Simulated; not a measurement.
# Magnetic state of Mn3AlC from several starts, part 2 of 2

A self-consistent run ends on one state, which hangs on the start. Several orders of Mn3AlC are therefore started and their energies compared.

Plane-wave spin-polarised DFT; first run at PBEsol; each input names its own settings.

So far, largest site moment (μB): step 2 (order 1, typed as ferro +++) 1.83; step 3 (start 2: ferri ++−) 2.15; step 4 (order 3, typed as antiferro q=(1/2,1/2,1/2) +−+−+−) 1.63.

**5. Order 4, typed as antiferro q=(0,0,1/2) +−+−−+**

Level of this step: PBEsol; plane-wave spin-polarised DFT, collinear, PAW, self-consistent single point; PAW set soft_1.

The density is converged from the given moments; the state reached depends on that start.

This order needs a doubled cell of 10 atoms.

This run holds the same structure in another cell (a 7.921 → 3.961 Å, b 5.601 → 3.961 Å, c 5.601 → 7.921 Å, α 60.0 → 90.0°, β 45.0 → 90.0°, γ 45.0 → 90.0°).

Input file input.yaml:

```yaml
crystal:
  lattice:
    - [3.96074753, 0.0, 0.0]
    - [0.0, 3.96074753, 0.0]
    - [0.0, 0.0, 7.92149506]
  atoms:
    - { symbol: Mn, position: [0.0, 0.5, 0.25], spin: 3.5 }
    - { symbol: Mn, position: [0.0, 0.5, 0.75], spin: -3.5 }
    - { symbol: Mn, position: [0.5, 0.5, 0.0], spin: 3.5 }
    - { symbol: Mn, position: [0.5, 0.5, 0.5], spin: -3.5 }
    - { symbol: Mn, position: [0.5, 0.0, 0.25], spin: -3.5 }
    - { symbol: Mn, position: [0.5, 0.0, 0.75], spin: 3.5 }
    - { symbol: Al, position: [0.0, 0.0, 0.0] }
    - { symbol: Al, position: [0.0, 0.0, 0.5] }
    - { symbol: C, position: [0.5, 0.5, 0.25] }
    - { symbol: C, position: [0.5, 0.5, 0.75] }
magnetization:
  spin_polarized: true
kpoints:
  mp_grid: { grid: [10, 10, 5] }
hamiltonian:
  xc: pbesol
  pseudopotentials: { kind: paw, paw: { folder: soft_1 }, xc_functional: pbe }
scf:
  occupations: { method: fermi_dirac, width: 0.1 }
  lower_state_search: "off"
checkpoint:
  write: ground.run
  compress: false
  write_wavefunctions: false
  write_every: 100000
```

Started as:

```sh
$ dft run input.yaml --threads 4 --pin off --max-ram 8192MiB --backend cpu --events-out ev --progress --plain --runs-dir out
```

Numbers of over 12 decimals in the logs are rounded to 6 here.

Log:

```text
[...]
Crystal: 10 atoms, lattice volume = 124.269 Å³
Basis set: ecut = 420 eV, 2435 PW (Γ)
Bands: 75, of which v1, the nominal top of the filled ones, is band 52 counted from 1 (51 counted from 0)
Symmetry: 8 space group operations
[...]
k-points: 63 of 500 (time reversal used)
[...]
Starting moments: Σ|m| = 21 μB on 6 of 10 sites
[...]
Free energy (F): -24755.765926 eV
[...]
Internal energy: -24755.435935 eV  (E = F + TS)
E sigma→0 (E₀):  -24755.600931 eV
Entropy (-TS):   -0.329991 eV (-32.999 meV/atom)
Fermi energy:    13.322015 eV
[...]
[key lines of the parts left out:]
SCF converged after 17 iterations
Magnetization: 0.0000 μB (52.0000 up, 52.0000 down)
```

The job ended after 9.4 s (4 threads of Intel Xeon Platinum 8559C (Emerald Rapids), shared host; peak memory 0.98 GiB).

The run ends antiferromagnetic, with moments up to 2.02 μB, 20.3 meV an atom above the first run in free energy.

**6. Order 5, typed as antiferro q=(0,0,1/2) +−+−+−**

A self-consistent run from these starting moments shows which magnetic state they lead to.

The cell is doubled to 10 atoms to hold this order.

input.yaml: that of step 5 with these lines changed.

```diff
@@ -10,4 +10,4 @@
     - { symbol: Mn, position: [0.5, 0.5, 0.5], spin: -3.5 }
-    - { symbol: Mn, position: [0.5, 0.0, 0.25], spin: -3.5 }
-    - { symbol: Mn, position: [0.5, 0.0, 0.75], spin: 3.5 }
+    - { symbol: Mn, position: [0.5, 0.0, 0.25], spin: 3.5 }
+    - { symbol: Mn, position: [0.5, 0.0, 0.75], spin: -3.5 }
     - { symbol: Al, position: [0.0, 0.0, 0.0] }
```

Log:

```text
[...]
Crystal: 10 atoms, lattice volume = 124.269 Å³
Basis set: ecut = 420 eV, 2435 PW (Γ)
Bands: 75, of which v1, the nominal top of the filled ones, is band 52 counted from 1 (51 counted from 0)
Symmetry: 8 space group operations
[...]
k-points: 63 of 500 (time reversal used)
[...]
Starting moments: Σ|m| = 21 μB on 6 of 10 sites
[...]
Per-site moments (μB) at R_I (Å): [(1.802569, 0.816904), (-1.802569, 0.816904), (1.939823, 0.816904), (-1.939823, 0.816904), (1.802569, 0.816904), (-1.802569, 0.816904), (-0.033991, 1.155277), (0.033991, 1.155277), (-0.094131, 0.816904), (0.094131, 0.816904)]
Free energy (F): -24755.899074 eV
[...]
Internal energy: -24755.552519 eV  (E = F + TS)
E sigma→0 (E₀):  -24755.725796 eV
Entropy (-TS):   -0.346555 eV (-34.656 meV/atom)
Fermi energy:    13.329962 eV
[...]
[key lines of the parts left out:]
SCF converged after 18 iterations
Magnetization: 0.0000 μB (52.0000 up, 52.0000 down)
```

It took 9.5 s on 4 threads; peak memory 0.97 GiB; 37 s of CPU time.

The run ends antiferromagnetic, with moments up to 1.94 μB, 7.01 meV an atom above the first run in free energy.

**7. Ranking**

Lowest of the starts tried; no proof of the ground state. Ranking, by row:

```
                     typed order        final state  order kept  energy over the lowest (meV an atom)  energy (meV a magnetic atom)  largest moment (μB)  net moment (μB a cell)  atoms
                       ferro +++      ferromagnetic         yes                                     0                             0                1.827                   5.882      5
    antiferro q=(0,0,1/2) +-+-+-  antiferromagnetic         yes                                 7.007                         11.68                 1.94                       0     10
antiferro q=(1/2,1/2,1/2) +-+-+-  antiferromagnetic         yes                                 12.22                         20.37                1.629                       0     10
    antiferro q=(0,0,1/2) +-+--+  antiferromagnetic         yes                                 20.32                         33.87                2.015                       0     10
                       ferri ++-      ferrimagnetic         yes                                  22.5                          37.5                2.149                   0.562      5
```

**8. Against a Heisenberg model**

Couplings from a run on the lowest state (constrained moments), the nearest shells, then any above a tenth of the largest J:

```
 pair  distance (Å)  mean J (meV)  range within the shell (meV)
Mn–Mn          2.80         -7.38                             0
Mn–Mn          3.96         -2.80                            16
Mn–Mn          4.85          1.02                             0
Mn–Mn          5.60          2.08                           3.0
Mn–Mn          6.26        -0.694                             0
Mn–Mn          6.86        -0.253                             0
Mn–Mn          7.41         0.167                             0
Mn–Mn          7.92         0.393                          0.74
```

With E = −Σ J e·e over ordered pairs, summed pair by pair out to 8.40 Å, the orders cost (meV a magnetic atom):

```
                     typed order  self-consistent  from the couplings
                       ferro +++              0.0                 0.0
    antiferro q=(0,0,1/2) +-+-+-             11.7                 2.0
antiferro q=(1/2,1/2,1/2) +-+-+-             20.4               -83.4
    antiferro q=(0,0,1/2) +-+--+             33.9               -57.4
                       ferri ++-             37.5               -61.1
```

**9. What came out**

| Quantity | Value |
| --- | --- |
| lowest state found | ferromagnetic (typed ferro +++) |
| largest site moment in that state | 1.83 μB |
| net moment a cell in that state | 5.88 μB |
| next state | antiferromagnetic, 11.7 meV a magnetic atom higher |

Of the runs that finished, the ferromagnetic state from the start «ferro +++» lies lowest, with moments up to 1.83 μB, 12 meV a magnetic atom below the next, an antiferromagnetic state. A coupling run on the lowest state with moments reads a negative rotation (-292 meV a cell at q = (0.00, 0.00, -0.50) of its cell, a point of a coarse mesh), so another order, collinear or not, may lie lower; for orders in the ranking the self-consistent energies outweigh this reading. The couplings rank the orders otherwise than the self-consistent runs; why was not tested.

What this leaves open: Only free energies at a smearing of 0.1 eV are compared; with states at the Fermi level the differences shift at zero width. Only 5 distinct collinear end states were compared; further patterns, canted and longer-period orders are not in the ranking. The cell is a computed entry of a database, at its computed volume; whether it is the phase that this substance takes at low temperature was not checked, so the results belong to this structure alone. The program's own search for lower states was off in the run that this rests on.

[Logs and program files are shortened in this print: banners, set-up blocks, solver, clock and traceback lines can be left out without a mark of their own.]

[Logs are printed without paths, hosts, clocks, repeated set-up lines and the standing remarks that a program may print on its own settings, such as how far it seeks lower states.]

[Hosts, paths, dates, database ids (printed as entryN), source tags and the programs' standing remarks are cut or masked in the printed files.]

[Where a cell is said to come from a database of computed structures, the database is the Materials Project.]
